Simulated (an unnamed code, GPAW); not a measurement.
# Bands by layer and vacuum level of the (001) face of WSi2 (12-atom slab), part 2 of 3

Aim: the bands that angle-resolved photoemission would see on the (001) face of WSi2 (12-atom slab), and the vacuum level. Spin–orbit coupling is left out of the bands unless a step names it.

The unnamed code and GPAW 26.7.0; DFT, PBE, plane-wave PAW, default files, scalar-relativistic.

So far, work function, upper face (eV): step 3 (relaxing the atoms) 4.49.

## 4. Layer-resolved bands, DOS and potential (continued)

A(k,E), total over k along the path and E. Zero: Fermi level.

Ten even steps from '_' (0.1 eV⁻¹) to '@' (11.6 eV⁻¹), each cell a mean:
```
__..++------..::--==--::::--::==::--..::::..::++++++++++++++****++..__
::::::==--....::..::::::------::--::::____--==______::..::::::....::::
____..::------........::..::__::::------==::__________::::..::--..____
________..::..__------==----++--::........______________..::..________
____......____==....____::**####----::....____________________________
::::::....::::______....====--==++::::::::----..______..::::::::::::::
____________..........--==..::..--++--::::::--**%%**++++==::__________
________..::::......::++::::..::::----::....::....::--____..::________
____::::..________--++::............----....__________--______::::____
++++::..__....::++==--::::::::::::----====..__....______--______::++++
--------++++****====--==++##****++++++**%%@@##==--==**++--++==++==----
----==++++++==------::--==--==--==----::::--++##%%##****##++++--::----
__..::--====++++==--========--==----........::::--::......==--==--..__
****++++==..__..::----====------==__..::______..__..::::::--++----++**
::--==--::--::::..::==::________..--____::....::::::::______..==----::
__......________====______________..::::::::..______..::--==++++--____
::::::::..::==**--....______________::..__....__________::..____----::
..--::::--==--..____................__::____..::....::::__________--..
**::::::==--......______........................::..__..::::::::::--**
++==--..______________________________....____..::::::::..______..--++
..--................____________________......________________::----..
____::..______________................__....____________..::::..::____
```
Columns: k along the path (Å⁻¹) from 0 to 3.34; rows upwards: E (eV) from -7.7 to 2.86.

A(k,E), top over k along the path and E. Zero: Fermi level.

Ten even steps from '_' (0.03 eV⁻¹) to '@' (3.08 eV⁻¹), each cell a mean:
```
__..====----..::------::::::::--..::......__::++======++++++****++..__
--::::--::............::------::--::..__..====______....::::::....----
____..::::--::....::......::__::::========..__________....__::::..____
________......__++++++**==--++--::..__..__________________::..________
____..::..__..++....__..--##@@%%==----::::____________________....____
----::..::====______....--++--==++::::--==++++........::--==--::::----
____________..........::++......====::::::::++@@@@@@@@%%##--__________
________::==--::::..::**--::..::::++==..........__....____--==________
____--==::________::++::............====....__________________==--____
++++::______....==----::::::::::------====..........____..______::++++
----::::----====--==----==++++++======++##@@%%++++++##++::------------
::::----------::::--::--::..::..::::::..::::==******==++##++==--::::::
__..::----++##%%##==++--------------........::::::::......::::----..__
@@%%####++::......::::------::----__::--__________....::::::==--++%%@@
--====--::::::......--..__________--____--....::::::..______..======--
__....__________::--________________--::--::..______..::--++####--____
::::........--++--....______________....__::..__________--::____::--::
..::::::::--::____....::::::::::::::....____........::::__________....
--....::----::..............::........____..........__............::--
----::..______________________________..______..----::..__________::--
__..................____________________..__..________________::::..__
____....________________________________....____________..----....____
```
Columns: k along the path (Å⁻¹) from 0 to 3.34; rows upwards: E (eV) from -7.7 to 2.86.

A(k,E), middle over k along the path and E. Zero: Fermi level.

Ten even steps from '0' (0.0 eV⁻¹) to '9' (5.1 eV⁻¹), each cell a mean:
```
01522312343213243324322655655556510
22253023222232322220034000212221122
00124431101211012322330000022123100
00001220001123531012200000001210000
00000002110005551121000000000000000
22111100001153236111111000000111122
00000000111421112632212453000000000
00000000013422122132112213500000000
00110000035111111122120000050000000
55210122753222222345410000004100255
33346688443457665667996322454767533
44566754432244645443346999777553344
01233212113555453211112232112534300
22221001124443334012000111223362122
22222221125200001300211233200003122
00011000550000000121121000122223200
11311247310000000030012000002100311
03112331000000000002001312320000030
72223210000000000001111121012333337
54320000000000000001200122221111125
13111111110000000000121000000000141
00210000001111111110110000000000300
```
Columns: k along the path (Å⁻¹) from 0 to 3.34; rows upwards: E (eV) from -7.7 to 2.86.

Peaks of A(k,E) at the labelled points: for each region the eleven nearest the zero at most, each over 6 % of that point's highest, and the highest may be left out; weight and spread sum the levels within three half widths or 0.3 eV, so near peaks share levels. Peaks of the spectral function, the first 40 of 88 rows:

```
point  weight on  E (eV)  A (1/eV)  weight near the peak  rms spread of levels (eV)
    M      total   -6.06     11.47                     4                      0.056
    M      total   -5.24     8.256                     2                          0
    M      total   -3.76     17.05                     6                      0.064
    M      total    -2.7     8.323                     2                          0
    M      total    -2.1     8.931                     2                          0
    M      total   -1.78     11.17                     4                      0.059
    M      total   -1.68     11.06                     4                      0.059
    M      total    0.26     7.956                     2                          0
    M      total    2.16     8.082                     2                          0
    M        top   -6.12     1.664                 0.566                      0.056
    M        top   -6.06      1.73                 0.566                      0.056
    M        top   -5.24     2.209                 0.539                          0
    M        top   -3.76     7.012                 2.192                      0.055
    M        top    -2.7     1.474                 0.341                          0
    M        top    -2.1     2.423                  0.54                          0
    M        top   -1.78     3.567                 1.038                      0.052
    M        top    0.26     2.259                 0.568                          0
    M        top    2.16     2.252                 0.558                          0
    M     middle   -6.14     6.351                 2.735                      0.136
    M     middle   -6.06     6.388                 2.268                      0.056
    M     middle   -5.24      1.59                 0.366                          0
    M     middle   -3.88     4.607                 1.374                      0.055
    M     middle    -2.7     5.274                 1.298                          0
    M     middle    -2.1     3.592                 0.812                          0
    M     middle   -1.66     5.875                 1.637                      0.044
    M     middle    0.26      2.83                  0.71                          0
    M     middle    2.16     3.311                 0.817                          0
    Γ      total   -3.16     5.828                     3                      0.127
    Γ      total   -2.84     5.181                     1                          0
    Γ      total   -2.52     9.228                     3                      0.139
    Γ      total   -2.14     14.41                     4                      0.038
    Γ      total    -1.5     8.388                     2                          0
    Γ      total   -0.46     8.201                     2                          0
    Γ      total    0.34       8.7                     2                          0
    Γ      total    0.86     16.36                     6                      0.085
    Γ      total    1.32     8.792                     2                          0
    Γ      total    2.32     9.535                     3                      0.053
    Γ      total    2.84     4.314                     1                          0
    Γ        top    -3.3     1.914                 0.999                      0.134
    Γ        top   -2.84     0.871                 0.164                          0
```

The DOS has structure finer than the step of the table below, so its rows give means over 0.5 eV, whole bins alone (the curve runs from -15.5 to 2.67 eV). Peaks (eV: height): total -9.03: 4.58, -4.53: 6.49, -2.23: 16.4, -0.33: 6.21; W 5d -2.23: 8.72, -0.23: 4.03; Si 3p -5.92: 2.36, -4.53: 3.21, -2.23: 6.55, 0.38: 2.26; Si 3s -10.82: 1.07, -9.03: 2.36, -8.03: 1.54, -7.33: 1.19; W 6s -12.32: 0.295, -10.03: 0.302, -4.53: 0.364, 2.48: 0.360.

* holds the states left over by the projection beside any projected weight of its own. DOS against E, zero at the Fermi level; means over each step; values in states/eV/cell:

```
E (eV)   total     W 5d   Si 3p   Si 3s     W 6s    W 6p*
 -14.5       0        0       0       0        0        0
 -14.0  0.0214   3.5e-5  1.0e-3  0.0119  0.00840   4.3e-5
 -13.5   0.368  0.00121  0.0332   0.201    0.131  0.00134
 -13.0   0.771  0.00575   0.123   0.410    0.226  0.00538
 -12.5    1.08   0.0167   0.238   0.561    0.249   0.0113
 -12.0    1.34   0.0362   0.358   0.683    0.243   0.0187
 -11.5    1.39   0.0638   0.420   0.690    0.194   0.0237
 -11.0    1.82    0.118   0.588   0.850    0.230   0.0294
 -10.5    1.93    0.165   0.624   0.887    0.222   0.0321
 -10.0    2.85    0.304   0.900    1.34    0.251   0.0507
  -9.5    3.54    0.636   0.916    1.74    0.190   0.0618
  -9.0    4.04    0.788    1.01    2.04    0.136   0.0745
  -8.5    2.58    0.516   0.790    1.14   0.0878   0.0409
  -8.0    3.37    0.800    1.03    1.40    0.104   0.0429
  -7.5    2.84    0.742    1.01   0.987   0.0710   0.0307
  -7.0    2.48    0.664   0.985   0.707   0.0944   0.0260
  -6.5    2.54    0.604    1.35   0.369    0.184   0.0337
  -6.0    4.24     1.05    2.21   0.686    0.219   0.0673
  -5.5    3.60     1.05    1.66   0.589    0.225   0.0653
  -5.0    4.27     1.33    1.98   0.645    0.235   0.0773
  -4.5    5.92     2.04    2.88   0.562    0.296    0.137
  -4.0    4.81     1.73    2.24   0.486    0.226    0.125
  -3.5    6.76     3.22    2.65   0.520    0.175    0.198
  -3.0    7.80     3.89    3.03   0.514    0.138    0.237
  -2.5    13.9     7.45    5.34   0.516    0.119    0.450
  -2.0    11.5     6.31    4.40   0.337   0.0590    0.404
  -1.5    4.55     2.66    1.49   0.267   0.0152    0.123
  -1.0    3.49     1.97    1.02   0.369   0.0222    0.101
  -0.5    5.44     3.38    1.47   0.387   0.0305    0.179
   0.0    5.01     3.01    1.41   0.353   0.0441    0.203
   0.5    4.62     1.86    1.87   0.565    0.116    0.205
   1.0    2.61    0.944    1.17   0.332   0.0497    0.113
   1.5    4.36     1.93    1.72   0.432   0.0578    0.219
   2.0    5.78     2.88    1.82   0.553    0.152    0.376
```

Sums over each group's atoms; a table of it gives point samples, which can step over narrow peaks. DOS of the group against E, zero at the Fermi level; 7 of 12 lines; values in states/eV:

```
E (eV)  other layers: W 5d  other layers: Si 3p  layer 2: W 5d  middle: Si 3p  other layers: Si 3s  layer 1: Si 3p  layer 3: Si 3p
   -15                   0                    0              0              0                    0               0               0
   -14              1.3e-5               1.9e-4              0         9.4e-5              0.00243          5.3e-5          9.0e-5
   -13             0.00419               0.0549        0.00103         0.0393                0.232         0.00715          0.0152
   -12              0.0297                0.186        0.00591          0.114                0.317          0.0145          0.0434
   -11              0.0953                0.278         0.0192          0.204                0.383          0.0179          0.0830
   -10               0.245                0.443         0.0638          0.289                0.680          0.0426           0.160
    -9               0.617                0.485          0.180          0.280                 1.11          0.0795           0.181
    -8               0.604                0.612          0.236          0.232                0.558          0.0515           0.184
    -7               0.493                0.470          0.145          0.296                0.397          0.0304           0.108
    -6               0.825                 1.03          0.259          0.833                0.372           0.125           0.300
    -5               0.900                 1.03          0.381          0.383                0.291           0.258           0.260
    -4                1.14                 1.14          0.427          0.421                0.255           0.317           0.286
    -3                2.90                 1.45          0.836          0.743                0.248           0.366           0.315
    -2                4.80                 2.16           1.72           1.40                0.160           0.432           0.574
    -1                1.39                0.498          0.483          0.137                0.190           0.295          0.0862
     0                1.97                0.680           1.01          0.115                0.189           0.462          0.0534
     1               0.687                0.597          0.233         0.0898                0.154           0.415          0.0571
     2                2.22                0.968          0.770          0.344                0.237           0.288           0.225
```

This run's widths, added to any smearing of the DOS itself: Gaussian 0.45 eV, Lorentzian 0.2 eV plus 0.03 an eV of depth. Table of intensity by binding energy, zero at the Fermi level; values in % of the maximum within 13 eV:

```
binding energy (eV)  21.2 eV  40.8 eV  1253.6 eV  1486.7 eV  8047.8 eV
               -1.0     1.85     2.02       1.85       1.85       1.85
               -0.5     4.58     5.13       4.47       4.46       4.43
                0.0     29.0     33.1       27.6       27.6       27.4
                0.5     47.2     53.5       45.9       45.8       45.4
                1.0     35.6     38.6       36.0       35.9       35.7
                1.5     45.8     46.9       45.9       45.9       45.8
                2.0     85.2     87.1       84.1       84.1       83.8
                2.5     93.1     90.9       94.4       94.4       94.8
                3.0     61.3     61.6       63.1       62.9       63.4
                3.5     47.1     51.2       48.3       48.0       48.3
                4.0     32.8     37.0       35.0       34.6       35.0
                4.5     30.0     34.8       32.9       32.5       32.8
                5.0     23.1     27.3       26.4       25.9       26.4
                5.5     18.2     21.1       21.9       21.5       22.0
                6.0     15.6     17.6       19.6       19.2       19.6
                6.5     11.7     13.1       15.1       14.8       15.2
                7.0     11.1     12.9       15.4       15.0       15.3
                7.5     11.9     14.7       17.3       16.8       16.9
                8.0     11.6     15.1       18.1       17.6       17.7
                8.5     9.86     12.7       17.0       16.5       16.8
                9.0     10.8     14.1       19.7       19.1       19.7
                9.5     9.29     12.2       17.8       17.2       18.1
               10.0     5.78     7.91       12.9       12.4       13.6
               10.5     3.67     5.21       9.48       9.10       10.3
               11.0     2.23     3.64       7.50       7.19       8.42
               11.5        -     2.60       6.00       5.75       6.97
               12.0        -     2.00       5.14       4.92       6.27
               12.5        -     1.48       4.11       3.93       5.29
               13.0        -     1.03       3.01       2.89       4.09
               13.5        -    0.652       1.86       1.79       2.58
               14.0        -    0.404      0.928      0.897       1.22
               14.5        -    0.295      0.543      0.525      0.658
               15.0        -    0.240      0.395      0.383      0.458
               15.5        -    0.204      0.315      0.306      0.356
```

Maxima picked by a test of local sharpness, so broad peaks and shoulders can be missing; peaks within 0.45 eV of a curve's cut are left out. Valence peaks, by row:

```
photon energy (eV)  binding energy (eV)  height (% of the maximum within 13 eV)  main shell  its share (%)
              21.2                 9.15                                   11.03        W 5d          90.62
              21.2                  2.3                                     100        W 5d          97.68
              21.2                  0.4                                   48.53        W 5d          97.99
              40.8                 9.15                                   14.36        W 5d          67.37
              40.8                 7.85                                   15.37        W 5d          72.58
              40.8                 2.25                                     100        W 5d          93.44
              40.8                  0.4                                   55.18        W 5d          91.28
              1254                 9.15                                   20.17       Si 3s          46.67
              1254                 7.95                                   18.17        W 5d          55.24
              1254                  2.3                                     100        W 5d             92
              1254                  0.4                                   46.84        W 5d          91.91
              1487                 9.15                                   19.52        W 5d          48.62
              1487                 7.95                                   17.63        W 5d           57.5
              1487                  2.3                                     100        W 5d          93.07
              1487                  0.4                                   46.76        W 5d          92.86
              8048                 9.15                                   20.18        W 5d           47.8
              8048                    8                                   17.72        W 5d          57.37
              8048                  2.3                                     100        W 5d          94.77
              8048                  0.4                                   46.35        W 5d           94.1
```

From the Fermi level. The planar mean, electrostatic potential by z:

z (Å), planar mean, electrostatic potential (eV) and a bar from the least value:
```
        0        4.5 ##############################
        1        4.5 ##############################
        2        4.5 ##############################
        3        4.5 ##############################
        4        4.5 ##############################
        5        4.5 ##############################
        6        4.3 ##############################
        7        1.9 ##########################
        8      -10.6 #######
        9      -14.1 ##
       10      -11.2 ######
       11       -8.9 ##########
       12      -10.9 #######
       13      -14.6 #
       14      -10.7 #######
       15       -8.2 ###########
       16      -11.0 #######
       17      -15.2 
       18      -10.1 ########
       19       -8.2 ###########
       20      -11.0 #######
       21      -15.4 
       22      -10.9 #######
       23       -1.7 #####################
       24        4.1 #############################
       25        4.5 ##############################
       26        4.5 ##############################
       27        4.5 ##############################
       28        4.5 ##############################
       29        4.5 ##############################
       30        4.5 ##############################
```

Measured cost: 12 s on 8 threads of Arm Neoverse V2, shared host (unnamed code, SCF, states at listed k-points and DOS, PBE, Si2W, 12 atoms, k-mesh 12×12×1, cutoff 420 eV).

(Continued in part 3 of 3.)

[Logs are printed without paths, hosts, clocks, repeated set-up lines and the standing remarks that a program may print on its own settings, such as how far it seeks lower states.]

[Hosts, paths, dates, database ids (printed as entryN), source tags and the programs' standing remarks are cut or masked in the printed files.]

[Maps of the electrostatic potential energy from the unnamed code leave out the sawtooth potential of an applied field or a dipole correction, so their vacuum need not be flat; work functions include it.]
